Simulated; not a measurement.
# Angle-resolved view of four-layer GeS

Wanted: the bands by layer, the work function or ionisation potential, and valence spectra of four-layer GeS.

Program: an electronic-structure code. Level of theory: DFT, LDA, plane-wave PAW, default files, scalar-relativistic. Results are calculated unless marked as measured.

### Step 1. Starting point

It takes space group Cmcm (No. 63, orthorhombic). Conventional cell: a = 3.868 Å, b = 11.058 Å, c = 3.862 Å, α = 90.00°, β = 90.00°, γ = 90.00°. Nearest to Ge lie 5 S at 2.35 to 2.74 Å. Nearest to S lie 5 Ge at 2.35 to 2.74 Å. Farther neighbours and most contacts between anions are not listed.

### Step 2. The crystal that the slab is cut from

The crystal itself, as given and without relaxation, is the reference for what the surface changes.

File input.yaml:

```yaml
crystal:
  lattice:
    - [1.9341189539, -5.5289978241, 0.0]
    - [1.9341189539, 5.5289978241, 0.0]
    - [0.0, 0.0, 3.86175071]
  atoms:
    - { symbol: Ge, position: [0.13830015, 0.86169985, 0.25] }
    - { symbol: Ge, position: [0.86169985, 0.13830015, 0.75] }
    - { symbol: S, position: [0.35090328, 0.64909672, 0.25] }
    - { symbol: S, position: [0.64909672, 0.35090328, 0.75] }
kpoints:
  mp_grid: { grid: [8, 8, 8] }
scf:
  occupations: { method: fermi_dirac, width: 0.02 }
  n_extra_bands: 12
hamiltonian:
  xc: lda
  pseudopotentials: { kind: paw }
output:
  forces: true
  stress: true
  dos:
    projected: true
    de: 0.05
    e_range: [-30, 12]
    nscf_kmesh: { grid: [12, 12, 10] }
```

The run is started by

```bash
$ dft run input.yaml --threads 4 --pin off --max-ram 14336MiB --backend cpu --events-out ev --progress --plain --runs-dir out
```

Numbers of over 12 decimals in the logs are rounded to 6 here.

The log of the run:

```text
scf.n_extra_bands = 12 over 20 filled bands (N_el = 40.0): the run solves 32 bands
Engine: dft, x86_64-unknown-linux-gnu
Pseudopotentials: kind: paw
Pseudopotential: Ge, paw, valence charge 14, recommended cutoff 420 eV (normal), Ge.paw
Pseudopotential: S, paw, valence charge 6, recommended cutoff 420 eV (normal), S.paw
Functional definition: SPW92
  exchange = slater_x
  correlation = pw_c
Crystal: 4 atoms, lattice volume = 82.593 Å³
Basis set: ecut = 420 eV, 1637 PW (Γ)
Bands: 32, of which v1, the nominal top of the filled ones, is band 20 counted from 1 (19 counted from 0)
Symmetry: 8 space group operations
Space group: Cmcm (ITA 63), of the structure as read, at distance tolerance 4.4e-5 Å
k-points: 105 of 512
Non-local potential: Ge, projectors of the file, l = 0: 2, l = 1: 2, l = 2: 3, l = 3: 1
Non-local potential: S, projectors of the file, l = 0: 2, l = 1: 2, l = 2: 2
PAW form: soft (Blöchl's): semilocal exchange-correlation on the pseudo side does not see the compensation charge
PAW frozen core: Ge, regenerated for the run's functional, and the local potential with it (the file was generated under x = pbe(κ = 0.804, μ = 0.219515), c = pbe(β = 0.066725))
PAW frozen core: S, regenerated for the run's functional, and the local potential with it (the file was generated under x = pbe(κ = 0.804, μ = 0.219515), c = pbe(β = 0.066725))
PAW one-centre angular grid: Ge, 590 points (default); XC on 64 Gauss nodes
PAW one-centre angular grid: S, 110 points (default); XC on 64 Gauss nodes
Initial density: superposition of atomic densities (neutral atoms: chi_scale 0, normalization atom), corrected by the library's trained network
Initial wavefunctions: pseudopotential atomic-orbital guess
Functional: x = slater, c = lda
SCF iter   1: F=—  HF=-10171.485606 eV  |F-HF|=—  |Δ(HF+E_count)|=         —  Δρ=5.31e-3  dr2=2.56e-2  ethr=1.77e-3  ⟨swp⟩=6.2  Hψ=15581  notcnv=0  defer=64
preconditioner: auto → Resta (q_TF=auto, 2.418 Å⁻¹)  ε∞=2.4  [insulator: Δε(μ)=0.463 eV  Ē_g=21.677 eV  σ=0.020 eV  W_gap=1.00  n_scr=26 (ndim 8)  ℏωp=25.8 eV  f_vac=0.000  D(μ)=0.00/eV (n_scr^D=0)  ε∞_Penn≈2.4]
SCF iter   2: F=—  HF=-10171.478249 eV  |F-HF|=—  |Δ(HF+E_count)|=   7.36e-3  Δρ=2.97e-3  dr2=8.00e-3  ethr=6.39e-5  ⟨swp⟩=2.0  Hψ=4914  notcnv=0  defer=536
SCF iter   3: F=—  HF=-10171.475998 eV  |F-HF|=—  |Δ(HF+E_count)|=   2.25e-3  Δρ=5.00e-4  dr2=2.54e-4  ethr=2.00e-5  ⟨swp⟩=3.0  Hψ=5582  notcnv=0  defer=536
SCF iter   4: F=—  HF=-10171.475922 eV  |F-HF|=—  |Δ(HF+E_count)|=   7.59e-5  Δρ=1.88e-4  dr2=1.72e-5  ethr=6.36e-7  ⟨swp⟩=2.0  Hψ=4924  notcnv=0  defer=536
SCF iter   5: F=—  HF=-10171.475884 eV  |F-HF|=—  |Δ(HF+E_count)|=   3.78e-5  Δρ=6.05e-5  dr2=1.29e-6  ethr=4.30e-8  ⟨swp⟩=2.0  Hψ=4924  notcnv=0  defer=536
SCF iter   6: F=-10171.475884 eV  HF=-10171.475884 eV  |F-HF|=5.12e-9  |Δ(HF+E_count)|=   3.13e-8  Δρ=5.61e-6  dr2=1.37e-8  ethr=2.50e-10  ⟨swp⟩=7.4  Hψ=15886  notcnv=0
SCF 1 converged in 6 iterations: F = -10171.475884 eV  dr2 = 1.37e-8
  greatest PAW one-centre occupation: 0.999 electrons in one spin orbital (limit 2), on the Ge atom at site 1 (counted from 0), in its partial waves of l = 2
NSCF: frozen V_eff on 258 k-points
SCF converged after 6 iterations
Free energy (F): -10171.475884 eV
Harris-Foulkes:  -10171.475884 eV  (|F-HF|=5.12e-9)
Internal energy: -10171.475884 eV  (E = F + TS)
E sigma→0 (E₀):  -10171.475884 eV
Entropy (-TS):   -0.000000 eV (-0.000 meV/atom)
Fermi energy:    7.559446 eV
--- Per-component energies (eV) ---
  E_band       = -315.152782
  E_kinetic    = 432.517175
  E_local      = -5179.707796  (includes V_loc(G=0)·N_el)
  E_nonlocal   = 892.493131
  E_hartree    = 2234.118286
  E_xc         = -342.060518
  E_vxc        = -304.241483  (∫ρ·V_xc dr)
  E_paw        = -5009.104859  (= ΣΔE_a)
  E_vpaw       = -624.447782  (= ΣTr[D̂ρ^β])
  E_aug_tail   = 0.000609  (compensation charges beyond the density's cutoff)
  E_ewald      = -3203.854959
  E_core_change = 4.123048  (= ΣΔE_core)
  E_smearing   = -0.000000  (= −TS)
  E_closure    = 0.000000  (closes the sum)
  Σ components = -10171.475884   (vs F -10171.475884, Δ=0.00e0)
--- Forces (eV/Å), atoms counted from 1 ---
  atom   1  Ge    -0.00000000     0.00835074     0.00000000
  atom   2  Ge     0.00000000    -0.00835074     0.00000000
  atom   3  S      0.00000000    -0.07896346     0.00000000
  atom   4  S     -0.00000000     0.07896346     0.00000000
  max |Σ_I F_I| component: 1.39e-17 eV/Å
--- Stress (GPa, compression-positive) ---
       -3.888392      -0.000000       0.000000
       -0.000000      -2.587135       0.000000
        0.000000       0.000000      -3.814316
  P = ⅓ Tr σ = -3.4299 GPa (-34.299 kbar)
--- Band table (eV; the first three rows and the last of 105) ---
  k-point 0: bands = [... 16 lower, 3.5794, 5.0211, 5.4953, 6.7882, 10.8980, 11.6190, 12.0570, 12.3396, ... 8 higher]
  k-point 1: bands = [... 16 lower, 3.7101, 5.1212, 5.7708, 6.6176, 10.9200, 11.1580, 11.2153, 12.1050, ... 8 higher]
  k-point 2: bands = [... 16 lower, 4.0892, 5.3717, 6.2149, 6.3609, 9.6958, 9.8139, 10.6656, 11.0527, ... 8 higher]
  k-point 104: bands = [... 16 lower, 5.1610, 5.1610, 6.4837, 6.4837, 9.2587, 9.2587, 9.3191, 9.3191, ... 8 higher]
```

Elapsed: 12 s, on 4 threads of Intel Xeon at 2.70GHz, shared host; peak memory 0.6 GiB.

The column dr2 measures how far the density is from self-consistency, as an energy; F and HF (Harris–Foulkes) agree once it is small.

Numbers from this step:

| Item | Value |
| --- | --- |
| free energy | -10171.4759 eV |
| Fermi energy | 7.559 eV |
| symmetry operations | 8 |
| pressure | -3.430 GPa |
| gap on the k-mesh | 0.4908 eV |
| zero of energy | valence-band maximum |
| share of occupied states in no projected shell | 0.0036 of the occupied states in the window |

The spectra weight each projected shell by its atomic cross section (Dirac–Hartree–Slater) and angular factor, for unpolarised light with the analyser at 45° from the beam. Broadening, on top of any smearing of the DOS itself: a Gaussian of 0.1 eV and a Lorentzian of 0.05 eV plus 0.05 times the binding energy (full widths), Fermi edge at 300 K. Curves are cut 10 eV under the photon energy, above any shell that the free atom's threshold puts out of reach, or at the lower edge of the window: 11.2 eV at 21.2 eV, 26.2 eV at 150 eV, 26.2 eV at 400 eV, 26.2 eV at 1486.7 eV and 26.2 eV at 5414.7 eV. Dipole terms alone, which is rough above 3 keV; no background, satellites or final-state effects.

How the area divides among the shells (%):

| shell | 21.2 eV | 150 eV | 400 eV | 1486.7 eV | 5414.7 eV |
| --- | --- | --- | --- | --- | --- |
| Ge 4s | 0.1 | 0.7 | 1.1 | 5.2 | 24.6 |
| Ge 4p | 19.5 | 0.3 | 0.7 | 2.8 | 6.3 |
| Ge 3d | 0.0 | 93.3 | 92.6 | 80.8 | 45.4 |
| S 3s | 0.0 | 1.5 | 1.9 | 6.4 | 18.8 |
| S 3p | 80.5 | 4.3 | 3.7 | 4.9 | 4.8 |

At this lattice the functional leaves a pressure of -3.4 GPa, which narrows the bands against the functional's own equilibrium.

### Step 3. Relaxation

System of this step: GeS. The cell holds 16 atoms: 8 Ge and 8 S. Cell: a = 3.862 Å, b = 3.868 Å, c = 34.057 Å, α = 90.0°, β = 90.0°, γ = 90.0°. It derives from GeS. How the cell was made: sheets cut from a layered crystal; 4 sheets. Regions: L1, 2 atoms (1 S and 1 Ge); L2, 2 atoms (1 Ge and 1 S); L3, 2 atoms (1 S and 1 Ge); mid, 4 atoms (2 S and 2 Ge); rest, 6 atoms (3 S and 3 Ge). Vacuum lies along c.

The cut or typed positions aren't at rest, and spectra shift with geometry, so the relaxation comes first. A dispersion term is on, which sets the spacing of the sheets. Its parameters are those fitted for PBE, a rough choice beside LDA, which binds strongly by itself.

File input.yaml:

```yaml
crystal:
  lattice:
    - [3.86175071, 0.0, 0.0]
    - [0.0, 3.868237908, 0.0]
    - [0.0, 0.0, 34.0573463827]
  atoms:
    - { symbol: Ge, position: [0.75, 0.0, 0.779783195] }
    - { symbol: S, position: [0.25, 0.5, 0.776277684] }
    - { symbol: S, position: [0.75, 0.0, 0.71075361] }
    - { symbol: Ge, position: [0.25, 0.5, 0.707248099] }
    - { symbol: Ge, position: [0.75, 0.5, 0.617439431] }
    - { symbol: S, position: [0.25, 0.0, 0.613933919] }
    - { symbol: S, position: [0.75, 0.5, 0.548409846] }
    - { symbol: Ge, position: [0.25, 0.0, 0.544904334] }
    - { symbol: Ge, position: [0.75, 0.0, 0.455095666] }
    - { symbol: S, position: [0.25, 0.5, 0.451590154] }
    - { symbol: S, position: [0.75, 0.0, 0.386066081] }
    - { symbol: Ge, position: [0.25, 0.5, 0.382560569] }
    - { symbol: Ge, position: [0.75, 0.5, 0.292751901] }
    - { symbol: S, position: [0.25, 0.0, 0.28924639] }
    - { symbol: S, position: [0.75, 0.5, 0.223722316] }
    - { symbol: Ge, position: [0.25, 0.0, 0.220216805] }
kpoints:
  mp_grid: { grid: [6, 6, 1] }
scf:
  occupations: { method: fermi_dirac, width: 0.02 }
  n_extra_bands: 13
hamiltonian:
  xc: lda
  pseudopotentials: { kind: paw }
  dispersion: d3bj
output:
  forces: true
  write_potential: true
  volumetric_format: []
relax:
  f_tol: 0.03
  max_steps: 45
```

The log of the run:

```text
Warning: the engine holds no damping parameters fitted to this dispersion correction and functional, so the run takes those fitted to pbe (hamiltonian.dispersion, under Limitations)
[...]
Crystal: 16 atoms, lattice volume = 508.754 Å³
Basis set: ecut = 420 eV, 10049 PW (Γ)
Bands: 93, of which v1, the nominal top of the filled ones, is band 80 counted from 1 (79 counted from 0)
Symmetry: 8 space group operations
[...]
k-points: 16 of 36
[...]
SCF iter   1: F=—  HF=-40690.169177 eV  |F-HF|=—  |Δ(HF+E_count)|=         —  Δρ=4.31e-3  dr2=1.23e-1  ethr=1.77e-3  ⟨swp⟩=7.5  Hψ=5589  notcnv=0  defer=6
[...]
SCF iter   7: F=-40690.126906 eV  HF=-40690.126922 eV  |F-HF|=1.63e-5  |Δ(HF+E_count)|=   2.90e-6  Δρ=2.82e-5  dr2=2.07e-5  ethr=1.41e-8  ⟨swp⟩=11.4  Hψ=13771  notcnv=0
WARN: dispersion: an atom stands within reach of a switch of its C6 between two reference coordination numbers of its element: through that C6 alone, e_disp changes by 0.025 eV or more while the distances to its neighbours run over a stretch of 0.05 Å that contains this geometry (sites counted from 0 in the run's list of atoms or, in a supercell that it derives, in that cell's: here a list of 16) — site 4 (Ge): coordination number 3.764 (about 3.41 to 4.12 with every neighbour 0.05 Å farther or nearer), switch near 3.408 between the references 3.897 (weight 0.94) and 2.919 (weight 0.06), e_disp changing by some 0.04 eV; [rest of the remark cut]
SCF 1 converged in 7 iterations: F = -40690.126906 eV  dr2 = 2.07e-5
[...]
relax step   1: F+E_penalty+E_count = -40690.12690583 eV  Δ(F+E_penalty+E_count) = +0.000e0 eV  max|allowed force component| = 2.815e-1 eV/Å  Δτ_max = 0.0000 Å  (7 SCF iters, dr2 threshold 2.25e-5 eV, accepted)
[...]
iter 1 solved again at ethr=1.08e-4 eV; its pass at ethr=3.10e-3 eV (dr2=1.73e-1 eV) is discarded
[...]
SCF iter   7: F=-40690.281863 eV  HF=-40690.281862 eV  |F-HF|=4.35e-7  |Δ(HF+E_count)|=   4.32e-7  Δρ=2.69e-5  dr2=4.47e-6  ethr=3.10e-9  ⟨swp⟩=9.6  Hψ=12840  notcnv=0
[...]
SCF 2 converged in 7 iterations: F = -40690.281863 eV  dr2 = 4.47e-6
relax step   2: F+E_penalty+E_count = -40690.28186285 eV  Δ(F+E_penalty+E_count) = -1.550e-1 eV  max|allowed force component| = 1.538e-1 eV/Å  Δτ_max = 0.1946 Å  (7 SCF iters, dr2 threshold 4.95e-6 eV, accepted)
SCF iter   1: F=—  HF=-40690.473267 eV  |F-HF|=—  |Δ(HF+E_count)|=         —  Δρ=7.42e-3  dr2=2.23e-1  ethr=1.56e-3  ⟨swp⟩=5.4  Hψ=3676  notcnv=0  defer=49
[...]
SCF iter   8: F=-40690.423281 eV  HF=-40690.423281 eV  |F-HF|=2.50e-7  |Δ(HF+E_count)|=   1.04e-6  Δρ=9.69e-6  dr2=7.31e-7  ethr=9.24e-10  ⟨swp⟩=9.1  Hψ=12037  notcnv=0
[...]
SCF 3 converged in 8 iterations: F = -40690.423281 eV  dr2 = 7.31e-7
relax step   3: F+E_penalty+E_count = -40690.42328059 eV  Δ(F+E_penalty+E_count) = -1.414e-1 eV  max|allowed force component| = 9.618e-2 eV/Å  Δτ_max = 0.1946 Å  (8 SCF iters, dr2 threshold 1.48e-6 eV, accepted)
[...]
relax step   4: F+E_penalty+E_count = -40690.53351203 eV  Δ(F+E_penalty+E_count) = -1.102e-1 eV  max|allowed force component| = 6.417e-2 eV/Å  Δτ_max = 0.1968 Å  (8 SCF iters, dr2 threshold 2.76e-6 eV, accepted)
[...]
relax step   5: F+E_penalty+E_count = -40690.57369798 eV  Δ(F+E_penalty+E_count) = -4.019e-2 eV  max|allowed force component| = 5.616e-2 eV/Å  Δτ_max = 0.2000 Å  (8 SCF iters, dr2 threshold 1.61e-6 eV, accepted)
[...]
relax step   6: F+E_penalty+E_count = -40690.57409844 eV  Δ(F+E_penalty+E_count) = -4.005e-4 eV  max|allowed force component| = 3.539e-2 eV/Å  Δτ_max = 0.0165 Å  (6 SCF iters, dr2 threshold 1.40e-6 eV, accepted)
SCF iter   1: F=—  HF=-40690.575101 eV  |F-HF|=—  |Δ(HF+E_count)|=         —  Δρ=2.59e-4  dr2=4.43e-4  ethr=3.10e-6  ⟨swp⟩=3.0  Hψ=2671  notcnv=0  defer=101
[...]
SCF iter   7: F=-40690.574591 eV  HF=-40690.574591 eV  |F-HF|=8.73e-11  |Δ(HF+E_count)|=   1.24e-8  Δρ=8.20e-7  dr2=2.73e-9  ethr=6.25e-11  ⟨swp⟩=9.1  Hψ=10122  notcnv=0
[...]
SCF 7 converged in 7 iterations: F = -40690.574591 eV  dr2 = 2.73e-9
relax step   7: F+E_penalty+E_count = -40690.57459104 eV  Δ(F+E_penalty+E_count) = -4.926e-4 eV  max|allowed force component| = 7.457e-4 eV/Å  Δτ_max = 0.0076 Å  (7 SCF iters, accepted)
NSCF: frozen V_eff on 16 k-points
the band table was solved once a step of the walk had ended and its energy, with any forces and stress, was formed, with the checks that follow a solve (7043 applications of the Hamiltonian). They found nothing against the state; the energy, forces and stress were not computed again (output.eigenvalues in the input reference)
WARN: The output density's exchange-correlation potential varies sharply where the density is thin. Do not read a vacuum level from v_tot or v_xc, or from such a field of the output density. On a cell that repeats whose density bears no net charge and no dipole along the vacuum's axis use v_es (v_loc + v_h of the components); under efield.dipole_correction with no amplitude use v_es + v_field, which holds any externa [...]
SCF converged after 7 iterations
Free energy (F): -40690.574591 eV
[...]
Internal energy: -40690.574591 eV  (E = F + TS)
E sigma→0 (E₀):  -40690.574591 eV
Fermi energy:    3.545915 eV
[...]
--- Forces (eV/Å), atoms counted from 1 ---
  atom   1  Ge     0.00000000     0.00000000     0.00015255
  atom   2  S      0.00000000     0.00000000    -0.00012850
  atom   3  S      0.00000000     0.00000000    -0.00067576
  atom   4  Ge     0.00000000     0.00000000    -0.00060099
  atom   5  Ge     0.00000000     0.00000000     0.00068054
  atom   6  S      0.00000000     0.00000000     0.00074569
  atom   7  S      0.00000000     0.00000000     0.00060031
  atom   8  Ge     0.00000000     0.00000000     0.00069933
  atom   9  Ge     0.00000000     0.00000000    -0.00069933
  atom  10  S      0.00000000     0.00000000    -0.00060031
  atom  11  S      0.00000000     0.00000000    -0.00074569
  atom  12  Ge     0.00000000     0.00000000    -0.00068054
  atom  13  Ge     0.00000000     0.00000000     0.00060099
  atom  14  S      0.00000000     0.00000000     0.00067576
  atom  15  S      0.00000000     0.00000000     0.00012850
  atom  16  Ge     0.00000000     0.00000000    -0.00015255
  max |Σ_I F_I| component: 1.36e-19 eV/Å
--- Band table (eV; the first three rows and the last of 16) ---
  k-point 0: bands = [... 76 lower, 2.2687, 2.2926, 2.4145, 2.4256, 4.0934, 5.0452, 6.3265, 6.4179, ... 9 higher]
  k-point 1: bands = [... 76 lower, 2.1397, 2.3204, 2.3574, 2.4051, 4.2088, 5.1535, 5.6807, 5.9295, ... 9 higher]
  k-point 2: bands = [... 76 lower, 2.6708, 2.7418, 2.9142, 2.9864, 4.1743, 4.3906, 4.4098, 4.4533, ... 9 higher]
  k-point 15: bands = [... 76 lower, 1.1438, 1.1438, 1.1558, 1.1558, 6.3339, 6.3339, 6.3730, 6.3730, ... 9 higher]
--- Relaxed structure (7 steps of the walk, 7 accepted, 0 SCFs on fresh bases) ---
  F+E_penalty+E_count = -40690.57459104 eV   max|allowed force component| = 7.457e-4 eV/Å
  atoms:
    - { symbol: Ge, position: [0.750000, 0, 0.757658] }
    - { symbol: S, position: [0.25, 0.5, 0.755534] }
    - { symbol: S, position: [0.750000, 0, 0.689370] }
    - { symbol: Ge, position: [0.25, 0.5, 0.686928] }
    - { symbol: Ge, position: [0.750000, 0.5, 0.610209] }
    - { symbol: S, position: [0.25, 0, 0.606701] }
    - { symbol: S, position: [0.750000, 0.5, 0.541620] }
    - { symbol: Ge, position: [0.25, 0, 0.538118] }
    - { symbol: Ge, position: [0.750000, 0, 0.461882] }
    - { symbol: S, position: [0.25, 0.5, 0.458380] }
    - { symbol: S, position: [0.750000, 0, 0.393299] }
    - { symbol: Ge, position: [0.25, 0.5, 0.389791] }
    - { symbol: Ge, position: [0.750000, 0.5, 0.313072] }
    - { symbol: S, position: [0.25, 0, 0.310630] }
    - { symbol: S, position: [0.750000, 0.5, 0.244466] }
    - { symbol: Ge, position: [0.25, 0, 0.242342] }
```

Run time: 1.8 min. Hardware: 4 threads; peak memory 1.5 GiB.

Step by step:

| step | energy less that of the first step (eV) | largest force component (eV/Å) |
| --- | --- | --- |
| 1 | 0.0000 | 0.2815 |
| 2 | -0.1550 | 0.1538 |
| 3 | -0.2964 | 0.0962 |
| 4 | -0.4066 | 0.0642 |
| 5 | -0.4468 | 0.0562 |
| 6 | -0.4472 | 0.0354 |
| 7 | -0.4477 | 0.0007 |

Forces are held to the 8 operations that the run works with; a distortion that breaks them can't arise in this run.

The atoms that moved most (Å):

| atom | dx | dy | dz | length |
| --- | --- | --- | --- | --- |
| Ge1 | 0.000 | 0.000 | -0.754 | 0.754 |
| Ge16 | 0.000 | 0.000 | 0.754 | 0.754 |
| S3 | 0.000 | 0.000 | -0.728 | 0.728 |
| S14 | 0.000 | 0.000 | 0.728 | 0.728 |
| S15 | 0.000 | 0.000 | 0.706 | 0.706 |
| S2 | 0.000 | 0.000 | -0.706 | 0.706 |
| Ge4 | 0.000 | 0.000 | -0.692 | 0.692 |
| Ge13 | 0.000 | 0.000 | 0.692 | 0.692 |

Final coordinates:

```cif
data_structure
_symmetry_space_group_name_H-M 'P 1'
_symmetry_Int_Tables_number 1
_cell_length_a 3.8618
_cell_length_b 3.8682
_cell_length_c 34.0573
_cell_angle_alpha 90.000
_cell_angle_beta 90.000
_cell_angle_gamma 90.000
_cell_volume 508.75
loop_
_atom_site_label
_atom_site_type_symbol
_atom_site_fract_x
_atom_site_fract_y
_atom_site_fract_z
_atom_site_occupancy
Ge1 Ge 0.75000 0.00000 0.75766 1
S2 S 0.25000 0.50000 0.75553 1
S3 S 0.75000 0.00000 0.68937 1
Ge4 Ge 0.25000 0.50000 0.68693 1
Ge5 Ge 0.75000 0.50000 0.61021 1
S6 S 0.25000 0.00000 0.60670 1
S7 S 0.75000 0.50000 0.54162 1
Ge8 Ge 0.25000 0.00000 0.53812 1
Ge9 Ge 0.75000 0.00000 0.46188 1
S10 S 0.25000 0.50000 0.45838 1
S11 S 0.75000 0.00000 0.39330 1
Ge12 Ge 0.25000 0.50000 0.38979 1
Ge13 Ge 0.75000 0.50000 0.31307 1
S14 S 0.25000 0.00000 0.31063 1
S15 S 0.75000 0.50000 0.24447 1
Ge16 Ge 0.25000 0.00000 0.24234 1
```

This step gave:

- free energy: -40690.5746 eV
- Fermi energy: 3.546 eV
- gap on the k-mesh: 0.9090 eV
- ionisation potential, upper face: 4.817 eV
- upper vacuum level less the lowest empty level (Kohn–Sham affinity): 3.908 eV
- ionisation potential, lower face: 4.817 eV

Moves this large partly reflect the lattice, which isn't this functional's own: the parent crystal stands at -3.4 GPa.

(Part 1 of 3 ends here.)

[Logs are printed without paths, hosts, clocks, repeated set-up lines and the standing remarks that a program may print on its own settings, such as how far it seeks lower states.]

[Hosts, paths, dates, database ids (printed as entryN), source tags and the programs' standing remarks are cut or masked in the printed files.]

[Maps of the electrostatic potential energy from the program leave out the sawtooth potential of an applied field or a dipole correction, so their vacuum need not be flat; work functions include it.]
